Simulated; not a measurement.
# Charge state 0 of N_O in Al2O3 (R-3c)

Aim: the structure, spin and electronic states of N_O in Al2O3 (R-3c) with charge 0. The model is a cell of 80 host atoms with 1 O taken out and 1 N put in.

Program: an electronic-structure code. Level of theory: plane-wave PAW DFT, PBEsol; relaxation and single points of a defect supercell. Results are calculated unless marked as measured.

### Step 1. The starting structure

The cell holds 80 atoms: 32 Al, 47 O and 1 N. Its edges and angles: a = 10.278 Å, b = 10.278 Å, c = 10.278 Å, α = 55.3°, β = 55.3°, γ = 55.3°. It derives from Al2O3 (space group R-3c). Nearest the centre at fractional (0.625, 0.278, 0.472): N49 at 0.00 Å, Al2 at 1.86 Å, Al41 at 1.86 Å, Al53 at 1.97 Å, Al54 at 1.97 Å, O16 at 2.53 Å, O80 at 2.53 Å, O58 at 2.62 Å.

Screening for the image-charge correction: ε∞ = (3.29, 3.29, 3.26), ε0 = (9.66, 9.66, 11.75), from a response run on this crystal (DFPT, PBEsol) at that run's own cell.

The cell's shortest repeat is 9.5 Å.

The run is spin-polarised, with the moment locked to 1 μB.

### Step 2. Relaxing the atoms, PBEsol

Random displacements of about 0.05 Å break the site symmetry at the start, so that the relaxation can reach a distorted minimum if there is one. Forces are taken at one point at (¼, ¼, ¼). The electron count is odd, so at least one spin is unpaired; this run locks the moment at 1 μB.

Input file q0_M1.relax/input.yaml:

```yaml
crystal:
  lattice:
    - [4.77330533, 2.75586912, 8.67524507]
    - [-4.77330533, 2.75586912, 8.67524507]
    - [0.0, -5.51173823, 8.67524507]
  atoms:
    - { symbol: Al, position: [0.3239766, 0.3239766, 0.3239766] }
    - { symbol: Al, position: [0.4260234, 0.4260234, 0.4260234] }
    - { symbol: Al, position: [0.0739766, 0.0739766, 0.0739766] }
    - { symbol: Al, position: [0.1760234, 0.1760234, 0.1760234] }
    - { symbol: O, position: [0.22208415, 0.02791585, 0.375] }
    - { symbol: O, position: [0.47208415, 0.125, 0.27791585] }
    - { symbol: O, position: [0.02791585, 0.375, 0.22208415] }
    - { symbol: O, position: [0.375, 0.22208415, 0.02791585] }
    - { symbol: O, position: [0.125, 0.27791585, 0.47208415] }
    - { symbol: O, position: [0.27791585, 0.47208415, 0.125] }
    - { symbol: Al, position: [0.3239766, 0.3239766, 0.8239766] }
    - { symbol: Al, position: [0.4260234, 0.4260234, 0.9260234] }
    - { symbol: Al, position: [0.0739766, 0.0739766, 0.5739766] }
    - { symbol: Al, position: [0.1760234, 0.1760234, 0.6760234] }
    - { symbol: O, position: [0.22208415, 0.02791585, 0.875] }
    - { symbol: O, position: [0.47208415, 0.125, 0.77791585] }
    - { symbol: O, position: [0.02791585, 0.375, 0.72208415] }
    - { symbol: O, position: [0.375, 0.22208415, 0.52791585] }
    - { symbol: O, position: [0.125, 0.27791585, 0.97208415] }
    - { symbol: O, position: [0.27791585, 0.47208415, 0.625] }
    - { symbol: Al, position: [0.3239766, 0.8239766, 0.3239766] }
    - { symbol: Al, position: [0.4260234, 0.9260234, 0.4260234] }
    - { symbol: Al, position: [0.0739766, 0.5739766, 0.0739766] }
    - { symbol: Al, position: [0.1760234, 0.6760234, 0.1760234] }
    - { symbol: O, position: [0.22208415, 0.52791585, 0.375] }
    - { symbol: O, position: [0.47208415, 0.625, 0.27791585] }
    - { symbol: O, position: [0.02791585, 0.875, 0.22208415] }
    - { symbol: O, position: [0.375, 0.72208415, 0.02791585] }
    - { symbol: O, position: [0.125, 0.77791585, 0.47208415] }
    - { symbol: O, position: [0.27791585, 0.97208415, 0.125] }
    - { symbol: Al, position: [0.3239766, 0.8239766, 0.8239766] }
    - { symbol: Al, position: [0.4260234, 0.9260234, 0.9260234] }
    - { symbol: Al, position: [0.0739766, 0.5739766, 0.5739766] }
    - { symbol: Al, position: [0.1760234, 0.6760234, 0.6760234] }
    - { symbol: O, position: [0.22208415, 0.52791585, 0.875] }
    - { symbol: O, position: [0.47208415, 0.625, 0.77791585] }
    - { symbol: O, position: [0.02791585, 0.875, 0.72208415] }
    - { symbol: O, position: [0.375, 0.72208415, 0.52791585] }
    - { symbol: O, position: [0.125, 0.77791585, 0.97208415] }
    - { symbol: O, position: [0.27791585, 0.97208415, 0.625] }
    - { symbol: Al, position: [0.8239766, 0.3239766, 0.3239766] }
    - { symbol: Al, position: [0.9260234, 0.4260234, 0.4260234] }
    - { symbol: Al, position: [0.5739766, 0.0739766, 0.0739766] }
    - { symbol: Al, position: [0.6760234, 0.1760234, 0.1760234] }
    - { symbol: O, position: [0.72208415, 0.02791585, 0.375] }
    - { symbol: O, position: [0.97208415, 0.125, 0.27791585] }
    - { symbol: O, position: [0.52791585, 0.375, 0.22208415] }
    - { symbol: O, position: [0.875, 0.22208415, 0.02791585] }
    - { symbol: "N", position: [0.625, 0.27791585, 0.47208415] }
    - { symbol: O, position: [0.77791585, 0.47208415, 0.125] }
    - { symbol: Al, position: [0.8239766, 0.3239766, 0.8239766] }
    - { symbol: Al, position: [0.9260234, 0.4260234, 0.9260234] }
    - { symbol: Al, position: [0.5739766, 0.0739766, 0.5739766] }
    - { symbol: Al, position: [0.6760234, 0.1760234, 0.6760234] }
    - { symbol: O, position: [0.72208415, 0.02791585, 0.875] }
    - { symbol: O, position: [0.97208415, 0.125, 0.77791585] }
    - { symbol: O, position: [0.52791585, 0.375, 0.72208415] }
    - { symbol: O, position: [0.875, 0.22208415, 0.52791585] }
    - { symbol: O, position: [0.625, 0.27791585, 0.97208415] }
    - { symbol: O, position: [0.77791585, 0.47208415, 0.625] }
    - { symbol: Al, position: [0.8239766, 0.8239766, 0.3239766] }
    - { symbol: Al, position: [0.9260234, 0.9260234, 0.4260234] }
    - { symbol: Al, position: [0.5739766, 0.5739766, 0.0739766] }
    - { symbol: Al, position: [0.6760234, 0.6760234, 0.1760234] }
    - { symbol: O, position: [0.72208415, 0.52791585, 0.375] }
    - { symbol: O, position: [0.97208415, 0.625, 0.27791585] }
    - { symbol: O, position: [0.52791585, 0.875, 0.22208415] }
    - { symbol: O, position: [0.875, 0.72208415, 0.02791585] }
    - { symbol: O, position: [0.625, 0.77791585, 0.47208415] }
    - { symbol: O, position: [0.77791585, 0.97208415, 0.125] }
    - { symbol: Al, position: [0.8239766, 0.8239766, 0.8239766] }
    - { symbol: Al, position: [0.9260234, 0.9260234, 0.9260234] }
    - { symbol: Al, position: [0.5739766, 0.5739766, 0.5739766] }
    - { symbol: Al, position: [0.6760234, 0.6760234, 0.6760234] }
    - { symbol: O, position: [0.72208415, 0.52791585, 0.875] }
    - { symbol: O, position: [0.97208415, 0.625, 0.77791585] }
    - { symbol: O, position: [0.52791585, 0.875, 0.72208415] }
    - { symbol: O, position: [0.875, 0.72208415, 0.52791585] }
    - { symbol: O, position: [0.625, 0.77791585, 0.97208415] }
    - { symbol: O, position: [0.77791585, 0.97208415, 0.625] }
  host:
    repeats: [2, 2, 2]
    atoms:
      - { symbol: Al, position: [0.6479532, 0.6479532, 0.6479532] }
      - { symbol: Al, position: [0.8520468, 0.8520468, 0.8520468] }
      # ... 8 more atoms of the perfect host
basis:
  ecutwfc: 420
  xc_grid: 2
hamiltonian:
  xc: pbesol
  pseudopotentials: { kind: paw, paw: { folder: soft_1 }, xc_functional: pbe }
kpoints:
  mp_grid: { grid: [1, 1, 1], shift: [0.25, 0.25, 0.25] }
magnetization:
  spin_polarized: true
  initial_magnetization: 1
  spin_locking: { lock_magnetization: hard }
scf:
  occupations: { method: fixed }
  max_iter: 100
output:
  forces: true
  charged_corrections:
    epsilon: [3.29, 3.29, 3.26]
    static_epsilon: [9.66, 9.66, 11.75]
    defect_position: [0.625, 0.277916, 0.472084]
relax:
  f_tol: 0.02
  max_steps: 80
  random_displacement: { amplitude: 0.05, seed: 6537 }
checkpoint:
  write: "../q0_M1.relax.run"
  compress: false
  write_wavefunctions: true
  write_every: 100000
```

Launch:

```console
$ dft run input.yaml --threads 4 --pin off --max-ram 7536MiB --backend cpu --events-out ev --progress --plain --runs-dir out
```

Numbers of over 12 decimals in the logs are rounded to 6 here.

What it wrote:

```text
[... repeated set-up lines and file paths are left out, and long positions are rounded to six places ...]
Engine: dft, x86_64-unknown-linux-gnu
Pseudopotentials: kind: paw
Pseudopotential: Al, paw, valence charge 3, recommended cutoff 420 eV (normal), soft_1/Al.paw
Pseudopotential: O, paw, valence charge 6, recommended cutoff 420 eV (normal), soft_1/O.paw
Pseudopotential: N, paw, valence charge 5, recommended cutoff 420 eV (normal), soft_1/N.paw
Functional definition: PBEsol
  exchange = pbesol_x
  correlation = pbesol_c
Crystal: 80 atoms, lattice volume = 684.717 Å³
Basis set: ecut = 420 eV, 13355 PW (Γ), exchange–correlation on 144×144×144 points (8 copies of the dense FFT grid, shifted against one another)
Bands: 272, of which v1, the nominal top of the filled ones, is band 192 counted from 1 (191 counted from 0)
Symmetry: 1 space group operations
k-points: 1
Non-local potential: Al, projectors of the file, l = 0: 2, l = 1: 2, l = 2: 1
Non-local potential: O, projectors of the file, l = 0: 2, l = 1: 2, l = 2: 1
Non-local potential: N, projectors of the file, l = 0: 2, l = 1: 2, l = 2: 1
PAW form: soft (Blöchl's): semilocal exchange-correlation on the pseudo side does not see the compensation charge
PAW frozen core: Al, regenerated for the run's functional, and the local potential with it (the file was generated under x = pbe(κ = 0.804, μ = 0.219515), c = pbe(β = 0.066725))
PAW frozen core: O, regenerated for the run's functional, and the local potential with it (the file was generated under x = pbe(κ = 0.804, μ = 0.219515), c = pbe(β = 0.066725))
PAW frozen core: N, regenerated for the run's functional, and the local potential with it (the file was generated under x = pbe(κ = 0.804, μ = 0.219515), c = pbe(β = 0.066725))
PAW one-centre angular grid: Al, 110 points (default); XC on 64 Gauss nodes
PAW one-centre angular grid: O, 110 points (default); XC on 64 Gauss nodes
PAW one-centre angular grid: N, 110 points (default); XC on 64 Gauss nodes
Initial density: superposition of atomic densities (chi_scale 0.1, normalization cell, long waves kept (reshape's long-wave potential 0.25 eV rms))
Starting moments: Σ|m| = 1 μB on 80 of 80 sites
Initial wavefunctions: pseudopotential atomic-orbital guess
Functional: x = pbesol(κ = 0.804, μ = 0.123457), c = pbesol(β = 0.046)
SCF iter   1: F=—  HF=-43672.875129 eV  |F-HF|=—  |Δ(HF+E_count)|=         —  Δρ=6.08e-2 (↑6.08e-2 ↓6.02e-2)  dr2=1.06e2  dr2_m=1.35e-1  M=1.000 μB ∫|m|=1.007 μB  β_m=0.30  ethr=3.10e-3  ⟨swp⟩=5.0  Hψ=1642  notcnv=0  defer=156
preconditioner: auto → Resta (q_TF=auto, 2.477 Å⁻¹)  ε∞=3.3  [insulator: Δε(μ)=0.050 eV  Ē_g=18.218 eV  n_scr=174 (ndim 8)  ℏωp=27.8 eV  f_vac=0.000  ε∞_Penn≈3.3]
spin=Collinear: Resta preconditioning applied to the charge; magnetization (m = ρ↑ − ρ↓) channel mixes plain (no charge-response kernel on spin).
SCF iter   2: F=—  HF=-43650.263492 eV  |F-HF|=—  |Δ(HF+E_count)|=    2.26e1  Δρ=3.06e-2 (↑2.99e-2 ↓3.06e-2)  dr2=2.47e1  dr2_m=2.84e-1  M=1.000 μB ∫|m|=1.044 μB  β_m=0.42  ethr=3.10e-3  ⟨swp⟩=2.5  Hψ=915  notcnv=0  defer=156
SCF iter   3: F=—  HF=-43644.004315 eV  |F-HF|=—  |Δ(HF+E_count)|=    6.26e0  Δρ=1.45e-2 (↑1.42e-2 ↓1.45e-2)  dr2=2.89e0  dr2_m=8.65e-2  M=1.000 μB ∫|m|=1.047 μB  β_m=0.52  ethr=3.10e-3  ⟨swp⟩=2.0  Hψ=775  notcnv=0  defer=157
SCF iter   4: F=—  HF=-43643.504063 eV  |F-HF|=—  |Δ(HF+E_count)|=   5.00e-1  Δρ=6.03e-3 (↑5.31e-3 ↓6.03e-3)  dr2=4.98e-1  dr2_m=2.13e-2  M=1.000 μB ∫|m|=1.070 μB  β_m=0.58  ethr=7.55e-4  ⟨swp⟩=2.0  Hψ=720  notcnv=0  defer=157
SCF iter   5: F=—  HF=-43643.466307 eV  |F-HF|=—  |Δ(HF+E_count)|=   3.78e-2  Δρ=1.19e-3 (↑8.62e-4 ↓1.19e-3)  dr2=2.07e-2  dr2_m=1.46e-3  M=1.000 μB ∫|m|=1.070 μB  β_m=0.65  ethr=1.30e-4  ⟨swp⟩=2.0  Hψ=691  notcnv=0  defer=157
SCF iter   6: F=—  HF=-43643.469584 eV  |F-HF|=—  |Δ(HF+E_count)|=   3.28e-3  Δρ=4.48e-4 (↑4.11e-4 ↓4.48e-4)  dr2=3.15e-3  dr2_m=2.27e-4  M=1.000 μB ∫|m|=1.068 μB  β_m=0.70  ethr=5.40e-6  ⟨swp⟩=2.0  Hψ=693  notcnv=0  defer=157
SCF iter   7: F=—  HF=-43643.470856 eV  |F-HF|=—  |Δ(HF+E_count)|=   1.27e-3  Δρ=1.78e-4 (↑1.58e-4 ↓1.78e-4)  dr2=5.68e-4  dr2_m=2.34e-5  M=1.000 μB ∫|m|=1.067 μB  β_m=0.72  ethr=8.22e-7  ⟨swp⟩=2.0  Hψ=863  notcnv=0  defer=157
SCF iter   8: F=—  HF=-43643.470948 eV  |F-HF|=—  |Δ(HF+E_count)|=   9.22e-5  Δρ=4.50e-5 (↑4.12e-5 ↓4.50e-5)  dr2=4.17e-5  dr2_m=1.16e-6  M=1.000 μB ∫|m|=1.067 μB  β_m=0.74  ethr=1.48e-7  ⟨swp⟩=2.0  Hψ=718  notcnv=0  defer=157
SCF iter   9: F=—  HF=-43643.470954 eV  |F-HF|=—  |Δ(HF+E_count)|=   6.11e-6  Δρ=2.31e-5 (↑1.94e-5 ↓2.31e-5)  dr2=1.00e-5  dr2_m=2.07e-7  M=1.000 μB ∫|m|=1.067 μB  β_m=0.72  ethr=2.61e-9  ⟨swp⟩=4.0  Hψ=1360  notcnv=0
SCF iter  10: F=-43643.470954 eV  HF=-43643.470954 eV  |F-HF|=8.18e-8  |Δ(HF+E_count)|=   1.73e-7  Δρ=4.56e-6 (↑4.56e-6 ↓4.30e-6)  dr2=3.28e-7  dr2_m=1.41e-8  M=1.000 μB ∫|m|=1.067 μB  ethr=2.61e-9  ⟨swp⟩=3.0  Hψ=1230  notcnv=0
SCF 1 converged in 10 iterations: F = -43643.470954 eV  dr2 = 3.28e-7
  greatest PAW one-centre occupation: 0.857 electrons in one spin orbital (limit 2), on the O atom at site 44 (counted from 0), in its partial waves of l = 0
relax step   1: F+E_penalty+E_count = -43643.47095424 eV  Δ(F+E_penalty+E_count) = +0.000e0 eV  max|allowed force component| = 2.146e0 eV/Å  Δτ_max = 0.0000 Å  (10 SCF iters, dr2 threshold 1.00e-5 eV, accepted)
[... the SCF cycles and remarks between the steps are left out from here to the last step ...]
relax step   2: F+E_penalty+E_count = -43644.68667491 eV  Δ(F+E_penalty+E_count) = -1.216e0 eV  max|allowed force component| = 1.219e0 eV/Å  Δτ_max = 0.0503 Å  (5 SCF iters, dr2 threshold 1.00e-4 eV, accepted)
relax step   3: F+E_penalty+E_count = -43645.44978210 eV  Δ(F+E_penalty+E_count) = -7.631e-1 eV  max|allowed force component| = 9.132e-2 eV/Å  Δτ_max = 0.0569 Å  (6 SCF iters, dr2 threshold 9.29e-5 eV, accepted)
relax step   4: F+E_penalty+E_count = -43645.45317758 eV  Δ(F+E_penalty+E_count) = -3.395e-3 eV  max|allowed force component| = 2.146e-2 eV/Å  Δτ_max = 0.0084 Å  (6 SCF iters, dr2 threshold 5.21e-7 eV, accepted)
SCF iter   1: F=—  HF=-43645.452883 eV  |F-HF|=—  |Δ(HF+E_count)|=         —  Δρ=6.11e-5 (↑4.49e-5 ↓6.11e-5)  dr2=7.54e-5  dr2_m=3.44e-6  M=1.000 μB ∫|m|=1.069 μB  β_m=0.30  ethr=1.79e-7  ⟨swp⟩=4.0  Hψ=1059  notcnv=0  defer=157
SCF iter   2: F=—  HF=-43645.453333 eV  |F-HF|=—  |Δ(HF+E_count)|=   4.51e-4  Δρ=4.35e-5 (↑3.17e-5 ↓4.35e-5)  dr2=3.79e-5  dr2_m=1.89e-6  M=1.000 μB ∫|m|=1.069 μB  β_m=0.65  ethr=1.97e-8  ⟨swp⟩=1.0  Hψ=560  notcnv=0  defer=150
SCF iter   3: F=—  HF=-43645.453323 eV  |F-HF|=—  |Δ(HF+E_count)|=   1.02e-5  Δρ=9.34e-6 (↑7.02e-6 ↓9.34e-6)  dr2=1.42e-6  dr2_m=7.10e-8  M=1.000 μB ∫|m|=1.069 μB  β_m=0.65  ethr=9.89e-9  ⟨swp⟩=2.0  Hψ=684  notcnv=0  defer=150
SCF iter   4: F=—  HF=-43645.453323 eV  |F-HF|=—  |Δ(HF+E_count)|=   2.69e-7  Δρ=3.43e-6 (↑2.88e-6 ↓3.43e-6)  dr2=1.88e-7  dr2_m=1.13e-8  M=1.000 μB ∫|m|=1.069 μB  β_m=0.75  ethr=3.71e-10  ⟨swp⟩=2.0  Hψ=692  notcnv=0  defer=150
SCF iter   5: F=-43645.453323 eV  HF=-43645.453323 eV  |F-HF|=8.62e-9  |Δ(HF+E_count)|=   3.07e-8  Δρ=9.71e-7 (↑8.58e-7 ↓9.71e-7)  dr2=1.51e-8  dr2_m=6.07e-10  M=1.000 μB ∫|m|=1.069 μB  ethr=2.61e-11  ⟨swp⟩=3.5  Hψ=1275  notcnv=0
SCF 5 converged in 5 iterations: F = -43645.453323 eV  dr2 = 1.51e-8
relax step   5: F+E_penalty+E_count = -43645.45332272 eV  Δ(F+E_penalty+E_count) = -1.451e-4 eV  max|allowed force component| = 3.046e-3 eV/Å  Δτ_max = 0.0015 Å  (5 SCF iters, accepted)
NSCF: frozen V_eff on 1 k-points
the band table was solved once a step of the walk had ended and its energy, with any forces and stress, was formed, with the checks that follow a solve (2830 applications of the Hamiltonian). They found nothing against the state; [...]
SCF converged after 5 iterations
Magnetization: 1.0000 μB (192.0000 up, 191.0000 down)
Absolute magnetization: 1.0701 μB (∫|ρ↑−ρ↓|, with the PAW one-centre terms)
Spin contamination: 0.0022 ħ² per cell (⟨S²⟩ above its minimum at these occupations)
Per-site moments (μB) at R_I (Å): [(1.8472195396111592e-5, 0.763621), (-0.000664778, 0.770223), (-5.926421892619959e-6, 0.767577), [... 77 left out ...]
Free energy (F): -43645.453323 eV
Harris-Foulkes:  -43645.453323 eV  (|F-HF|=8.62e-9)
Internal energy: -43645.453323 eV  (E = F + TS)
E sigma→0 (E₀):  -43645.453323 eV
Fermi energy:    8.052424 (↑ 7.817516, ↓ 8.052424) eV
--- Per-component energies (eV) ---
  E_band       = 462.475959
  E_kinetic    = 9051.761263
  E_local      = -15549.194724  (includes V_loc(G=0)·N_el)
  E_nonlocal   = 2811.092937
  E_hartree    = 5874.572897
  E_xc         = -4667.491044
  E_vxc        = -5397.633735  (∫ρ·V_xc dr)
  E_paw        = -22145.276545  (= ΣΔE_a)
  E_vpaw       = -2202.734330  (= ΣTr[D̂ρ^β])
  E_aug_tail   = 0.038164  (compensation charges beyond the density's cutoff)
  E_ewald      = -19023.255352
  E_core_change = 2.299081  (= ΣΔE_core)
  E_smearing   = -0.000000  (= −TS)
  E_closure    = 0.000000  (closes the sum)
  Σ components = -43645.453323   (vs F -43645.453323, Δ=0.00e0)
--- Forces (eV/Å), atoms counted from 1 ---
  atom   1  Al    -0.00033836    -0.00035005    -0.00045705
  atom   2  Al    -0.00006487    -0.00216530    -0.00004405
  [... 13 atoms left out ...]
  atom  16  O      0.00039121     0.00055453     0.00047754
  [... 1 atom left out ...]
  atom  18  O      0.00016448    -0.00035679     0.00015440
  [... 22 atoms left out ...]
  atom  41  Al     0.00023537    -0.00180950     0.00053478
  [... 3 atoms left out ...]
  atom  45  O      0.00041621     0.00006428    -0.00004071
  [... 3 atoms left out ...]
  atom  49  N     -0.00159150     0.00304616    -0.00065113
  [... 3 atoms left out ...]
  atom  53  Al    -0.00062844     0.00143118    -0.00244603
  atom  54  Al     0.00086062     0.00014238     0.00303271
  [... 3 atoms left out ...]
  atom  58  O      0.00054411     0.00023242     0.00062738
  [... 21 atoms left out ...]
  atom  80  O     -0.00196526    -0.00009616     0.00033039
  max |Σ_I F_I| component: 1.99e-5 eV/Å
--- Band table (eV) ---
  k-point 0 ↑: bands = ["-11.5386", "-11.0204", "-10.5785", "-10.5654", [... 264 left out ...] "20.6056", "20.6348", "20.6441", "20.6509"]
  k-point 0 ↓: bands = ["-11.5319", "-11.0138", "-10.5748", "-10.5612", [... 264 left out ...] "20.6134", "20.6388", "20.6554", "20.6613"]
--- Relaxed structure (5 steps of the walk, 5 accepted, 0 SCFs on fresh bases) ---
  F+E_penalty+E_count = -43645.45332272 eV   max|allowed force component| = 3.046e-3 eV/Å
  atoms:
    - { symbol: Al, position: [0.322380, 0.323786, 0.323942] }
    - { symbol: Al, position: [0.421929, 0.429557, 0.422379] }
    [... 13 atoms left out ...]
    - { symbol: O, position: [0.469894, 0.122561, 0.781777] }
    [... 1 atom left out ...]
    - { symbol: O, position: [0.370609, 0.222328, 0.528121] }
    [... 22 atoms left out ...]
    - { symbol: Al, position: [0.826592, 0.327938, 0.320760] }
    [... 3 atoms left out ...]
    - { symbol: O, position: [0.718855, 0.033248, 0.376958] }
    [... 3 atoms left out ...]
    - { symbol: N, position: [0.624256, 0.282023, 0.468315] }
    [... 3 atoms left out ...]
    - { symbol: Al, position: [0.566864, 0.076082, 0.579366] }
    - { symbol: Al, position: [0.681626, 0.170987, 0.674231] }
    [... 3 atoms left out ...]
    - { symbol: O, position: [0.877894, 0.222204, 0.528004] }
    [... 21 atoms left out ...]
    - { symbol: O, position: [0.778608, 0.968549, 0.627764] }
```

Elapsed: 57 s, on 4 threads of Intel Xeon Platinum 8223CL at 3.00GHz (Skylake/Cascade Lake), shared host; peak memory 2.3 GiB.

The steps of the relaxation:

```csv
step,energy less that of the first step (eV),largest force component (eV/Å)
1,0.0000,2.1457
2,-1.2157,1.2193
3,-1.9788,0.0913
4,-1.9822,0.0215
5,-1.9824,0.0030
```

The atoms that moved most (Å, from the sites as typed, ahead of the random displacement, the mean shift of all atoms taken out):

```csv
atom,dx,dy,dz,length
Al53,-0.037,-0.045,0.007,0.059
Al54,0.058,0.010,-0.007,0.059
O45,-0.034,-0.007,0.039,0.052
O57,0.023,0.026,-0.039,0.052
Al41,0.000,0.034,0.033,0.047
Al2,-0.030,0.017,-0.033,0.047
O58,0.020,0.006,0.031,0.037
O18,-0.015,-0.014,-0.031,0.037
```

The largest force component ends at 0.0030 eV/Å, within the tolerance of 0.02 eV/Å. The energy fell by 1.98 eV, counted from the randomly displaced start.

Neighbours of N49 at the end:

```csv
atom,distance (Å)
Al41,1.888
Al2,1.888
Al54,2.009
Al53,2.009
O16,2.593
O80,2.593
O58,2.668
O18,2.668
O45,2.689
O57,2.689
```

[end of part 1 of 2]

[Logs are printed without paths, hosts, clocks, repeated set-up lines and the standing remarks that a program may print on its own settings, such as how far it seeks lower states.]

[Hosts, paths, dates, database ids (printed as entryN), source tags and the programs' standing remarks are cut or masked in the printed files.]

[A defect's name tells the site on which it was built; relaxed atoms can leave that site.]

[For some hosts the program warned that the k-mesh of the response run may be too coarse for force constants and the static dielectric constant; such warnings are not shown here.]
